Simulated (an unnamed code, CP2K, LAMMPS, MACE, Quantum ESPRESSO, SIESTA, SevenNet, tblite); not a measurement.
**Running Li+ PF6- in diethyl carbonate and 1,3-dioxolane at 300 K (100 atoms) with tblite**

Wanted: tblite inputs and outputs for Li+ PF6- in diethyl carbonate and 1,3-dioxolane at 300 K (100 atoms), checked against a plane-wave reference.

Calculated with tblite 0.8.0; the method is named at each step.

### Step 1. The starting structure

The cell holds 100 atoms: 21 C, 13 O, 42 H, 3 P, 18 F and 3 Li. Cell: a = 10.579 Å, b = 10.579 Å, c = 10.579 Å, α = 90.0°, β = 90.0°, γ = 90.0°. 3 diethyl carbonate, 2 1,3-dioxolane, 3 Li+, 3 PF6- placed at random, at 1.34 g/cm³; overlaps pushed apart, then 10 ps at 550 K with stiff harmonic cages for PF6 and BF4 with UFF radii; Joung-Cheatham ions (J. Phys. Chem. B 112, 9020 (2008)); MMFF94 bonds, angles, torsions, charges and radii (Halgren, J. Comput. Chem. 17, 490 (1996)) in harmonic and 12-6 forms; charges of ions scaled by 0.8. Snapshot after 30 ps at 300 K and fixed volume.

The yardstick, on the same geometry:

| Quantity | Value |
| --- | --- |
| method | Kohn-Sham DFT, PBE, PAW, plane waves (unnamed code); cutoff 420 eV, Γ point, fermi-dirac smearing of 0.05 eV; PAW set soft_2 |
| r.m.s. force component | 0.9538 eV/Å |
| longest force | 3.206 eV/Å |
| pressure | 2.823 GPa |
| gap (highest filled to lowest empty level) | 4.973 eV |
| SCF cycles | 10 |
| time | 13 s on 4 threads of Arm Neoverse V2, shared host |
| CPU time | 46 s |

### Step 2. GFN1-xTB

Method: GFN1-xTB tight binding, diagonalisation.

Input file run.py:

```python
import numpy as np
from ase.io import read
from tblite.ase import TBLite

atoms = read("structure.xyz")
atoms.calc = TBLite(method="GFN1-xTB", electronic_temperature=580, accuracy=1.0, max_iterations=250, mixer_damping=0.4, verbosity=1)
energy = atoms.get_potential_energy()
forces = atoms.get_forces()
print(f"energy {energy:.6f} eV")
print("forces (eV/A)")
for i, (a, f) in enumerate(zip(atoms, forces)):
    print(f"{i:4d} {a.symbol:2s} {f[0]:10.5f} {f[1]:10.5f} {f[2]:10.5f}")
stress = -atoms.get_stress(voigt=False) * 160.21766
print("stress (GPa, compression positive)")
for row in stress:
    print(" ".join(f"{x:10.4f}" for x in row))
print("charges (e)")
print(np.array2string(atoms.get_charges(), precision=4, suppress_small=True, max_line_width=110, threshold=100000))
```

Input file structure.xyz:

```xyz
100
Lattice="10.57902 0.00000 0.00000 0.00000 10.57902 0.00000 0.00000 0.00000 10.57902" Properties=species:S:1:pos:R:3 pbc="T T T"
C 1.11937 9.94089 1.22844
C 1.17882 0.37862 0.13457
O 2.07613 10.44520 9.72847
C 2.29797 0.78084 8.79709
O 1.78542 1.90063 8.71087
O 3.23379 0.38836 7.86000
C 3.37058 1.35549 6.77343
C 4.12476 2.59334 7.24345
H 0.43787 10.27646 2.02927
H 0.74519 9.05374 0.78877
H 2.12035 9.64447 1.53882
H 1.62071 1.34861 0.46082
H 0.18947 0.47986 10.17808
H 3.94957 0.88367 5.98624
H 2.38853 1.55342 6.31504
H 4.80520 2.41551 8.04355
H 3.32816 3.31716 7.49809
H 4.61880 3.02899 6.41618
C 7.49513 5.99968 9.12366
C 8.81275 6.61559 8.76176
O 8.98952 6.17201 7.43695
C 9.74709 5.08692 7.19807
O 10.16284 4.33401 8.09433
O 9.86874 4.79346 5.89400
C 0.25982 3.83024 5.56943
C 1.34163 4.44086 4.69571
H 6.64225 6.41438 8.57578
H 7.38828 4.87502 8.93546
H 7.13915 6.09341 10.18305
H 9.54683 6.24776 9.43765
H 8.76197 7.65709 8.81148
H 0.74170 3.40496 6.45236
H 10.17956 3.13287 4.96738
H 1.97637 5.13791 5.22963
H 0.87541 5.01710 3.85658
H 1.97119 3.70403 4.33867
C 6.19814 5.49548 4.60494
C 6.15477 6.94872 4.98198
O 5.23545 7.59150 4.04679
C 4.42711 8.48046 4.71327
O 4.43208 8.74483 5.87199
O 3.44918 8.82269 3.84621
C 2.30147 9.46970 4.29540
C 1.11979 8.51325 4.30397
H 5.33542 4.94030 4.78500
H 6.40327 5.38853 3.50197
H 7.05240 4.98833 5.18636
H 7.18717 7.34089 4.83831
H 5.87971 6.99305 6.08727
H 2.49041 9.81775 5.32960
H 2.18012 10.36003 3.66447
H 1.30799 7.92400 3.44474
H 0.23676 9.16418 4.08604
H 0.97369 7.92517 5.19684
C 6.23316 9.18724 1.40257
C 5.15061 8.89378 0.42189
[... 40 atom lines left out ...]
F 0.00243 2.38832 2.48681
Li 4.84117 9.20808 7.89808
Li 7.13280 1.42076 2.63830
Li 0.75873 3.41311 9.14535
```

On the command line:

```bash
> OMP_NUM_THREADS=1 python run.py > output.txt
```

The program printed:

```text
------------------------------------------------------------
  cycle        total energy    energy error   density error
------------------------------------------------------------
      1     -225.7052858388  -2.2678945E+02   6.4694249E-01
      2     -225.4439104224   2.6137542E-01   4.5876736E-01
      3     -218.0704055169   7.3735049E+00   3.8667403E-01
      4     -230.4916126754  -1.2421207E+01   1.0360848E-01
      5     -230.8128713654  -3.2125869E-01   2.3396085E-02
      6     -230.7947464214   1.8124944E-02   2.4755243E-02
      7     -230.8314194885  -3.6673067E-02   1.5576343E-02
      8     -230.8523841094  -2.0964621E-02   2.8754022E-03
      9     -230.8526194040  -2.3529463E-04   9.1562190E-04
     10     -230.8526291256  -9.7215429E-06   7.5297385E-04
     11     -230.8526702031  -4.1077524E-05   4.3987839E-04
     12     -230.8526891695  -1.8966463E-05   8.9673213E-05
     13     -230.8526900220  -8.5250107E-07   1.9596486E-05
------------------------------------------------------------
energy -6281.821663 eV
forces (eV/A)
   0 C    -0.17535    0.13490    0.42326
   1 C    -0.48685    0.55621   -0.16813
   2 O     0.71316    1.20042   -1.53805
   3 C     0.90106    0.51499   -1.29392
   4 O     0.30684   -1.83186    0.53309
   5 O    -1.32482    0.54402    0.63257
   6 C     0.56322   -0.54812    0.17759
   7 C    -2.23854    0.54480   -0.23103
   8 H     0.58445   -0.14991   -0.25075
   9 H    -0.78790   -1.09545   -0.33870
  10 H     0.00391    0.49984    0.40410
  11 H    -0.61916   -0.44721    0.01735
  12 H     0.66087    0.22236    0.79567
  13 H     0.32447   -0.54634    0.00617
  14 H     0.07279    0.20175    0.46484
  15 H     0.30945   -0.22487    0.55928
  16 H     0.65959   -0.00608    0.45707
  17 H     0.80264    0.31629   -0.89341
  18 C    -2.81805   -1.73533    1.56741
  19 C    -1.30206   -2.04388    0.22488
  20 O     1.82424   -0.56017   -1.73165
  21 C    -0.47908   -1.09462    0.90584
  22 O    -0.47799    1.45023   -1.24274
  23 O    -0.29032    1.88517    2.19780
[...]
92 F     0.04764   -0.78246    0.18998
  93 F    -0.82034    0.63644   -0.70025
  94 F    -0.70672    0.03721    1.01853
  95 F    -0.04371    0.87047    0.28083
  96 F     0.37910   -0.61873    0.52404
  97 Li   -0.36882   -0.00088   -0.23072
  98 Li    0.49231    0.03525    0.10117
  99 Li   -0.02493    0.11099    0.09644
stress (GPa, compression positive)
    0.8940     0.9302    -0.8148
    0.9302     2.8142     0.5531
   -0.8148     0.5531    -0.4382
charges (e)
[-0.102   0.1966 -0.3686  0.7481 -0.5091 -0.3802  0.1925 -0.0992  0.0559  0.0554  0.043   0.0688  0.0592
  0.0551  0.0354  0.0636  0.0645  0.051  -0.0943  0.2044 -0.3848  0.7523 -0.5087 -0.3787  0.1979 -0.1089
  0.0453  0.0578  0.0299  0.0657  0.0441  0.0509  0.0717  0.0462  0.0548  0.0385 -0.0912  0.1967 -0.412
  0.7609 -0.4746 -0.407   0.1954 -0.1058  0.0439  0.0384  0.0551  0.0517  0.0605  0.0414  0.0282  0.0534
  0.0491  0.0642  0.1663  0.1776 -0.4309  0.3971 -0.4356  0.0674  0.0287  0.0572  0.0489  0.0363  0.0727
  0.1851  0.1779 -0.4302  0.3845 -0.4555  0.0181  0.0692  0.0466  0.0525  0.0486  0.0391  0.5492 -0.2057
 -0.2297 -0.2658 -0.1877 -0.2467 -0.1999  0.551  -0.2309 -0.2585 -0.215  -0.2525 -0.219  -0.171   0.5486
 -0.2098 -0.2345 -0.2273 -0.2052 -0.2182 -0.2178  0.4744  0.5184  0.469 ]
```

Banners, paths, timers and routine set-up lines are dropped from the logs unmarked, and long logs keep their key lines alone; longer cuts are marked.

Numbers from this run, and their distance from the reference:

```
r.m.s. force component                  : 0.9095 eV/Å
r.m.s. difference of force components   : 286 meV/Å
longest difference of force vectors     : 1253 meV/Å
force difference over r.m.s. force      : 29.98 %
slope of forces against the reference's : 0.9097
correlation of force components         : 0.954
pressure                                : 1.09 GPa
pressure difference                     : -1.732 GPa
```

Length of the force difference by element (eV/Å):

```
element  atoms  mean  most
      C     21  0.61  0.98
      F     18  0.29  0.60
      H     42  0.16  0.30
     Li      3  0.15  0.19
      O     13  0.88   1.3
      P      3  0.75  0.83
```

The surroundings of H48, picked at random, nearest first, numbered as they follow in the input and with coordinates relative to it.

```
atom      x      y      z  distance (Å)  Mulliken charge (e)     Fx     Fy  Fz (eV/Å)
 H48   0.00   0.00   0.00          0.00                 0.05  -0.67   0.25       0.13
 C38  -1.03  -0.39   0.14          1.11                 0.20   0.66  -0.52       0.20
 H49  -1.31  -0.35   1.25          1.84                 0.06  -0.03   0.47      -1.33
 C37  -0.99  -1.85  -0.23          2.11                -0.09   2.94  -0.87      -0.83
 O39  -1.95   0.25  -0.79          2.12                -0.41  -0.01   1.32       2.78
 H47  -0.13  -2.35   0.35          2.38                 0.06  -1.09   0.71      -0.89
 H46  -0.78  -1.95  -1.34          2.49                 0.04   0.05   0.15       0.99
 F87   0.58   2.37   0.72          2.54                -0.21  -0.06  -2.45       0.80
 C40  -2.76   1.14  -0.13          2.99                 0.76  -1.11  -1.77      -2.49
 H45  -1.85  -2.40  -0.05          3.03                 0.04  -1.68  -0.61       0.54
```

Atoms are counted from 1 here, from 0 in the log.

Forces lie 30 % from the reference's.

### Step 3. Outcome

| Quantity | Value |
| --- | --- |
| force difference from the reference | tblite GFN1-xTB, 30 % |

In words: Tight binding differs by 30 % (tblite GFN1-xTB); it is another model, with fitted parameters of its own, and the xTB methods hold dispersion. Its pressure misses by -1.7 GPa. Periodic xTB results under one method name differ between programs and library versions. The network of contacts between molecules at the start is that of the classical potential that made the cell, and needn't be the one that DFT or experiment would give. The reference's stress is far from hydrostatic: its diagonal is 2.3, 4.8, 1.3 GPa, compression counted positive. The reference's PBE has no dispersion term, which matters for the binding between molecules or layers. The density was typed from a rule of thumb and may lie off the real one at this temperature. The electronic-structure runs sample only Γ, in a cell whose shortest periodic width is 11 Å.

[Also dropped from logs without a mark: logging warnings of Python, and SIESTA's first energy breakdown and zero terms.]

[Logs are printed without paths, hosts, clocks, repeated set-up lines and the standing remarks that a program may print on its own settings, such as how far it seeks lower states.]

[Hosts, paths, dates, database ids (printed as entryN), source tags and the programs' standing remarks are cut or masked in the printed files.]

[The MMFF94 radii named for the starting cell were scaled by 0.96; in molecules described by MMFF94, hydrogen bound to N, O or S took a small fixed 12-6 site in their place.]

[This study's Quantum ESPRESSO runs used version 7.5.]
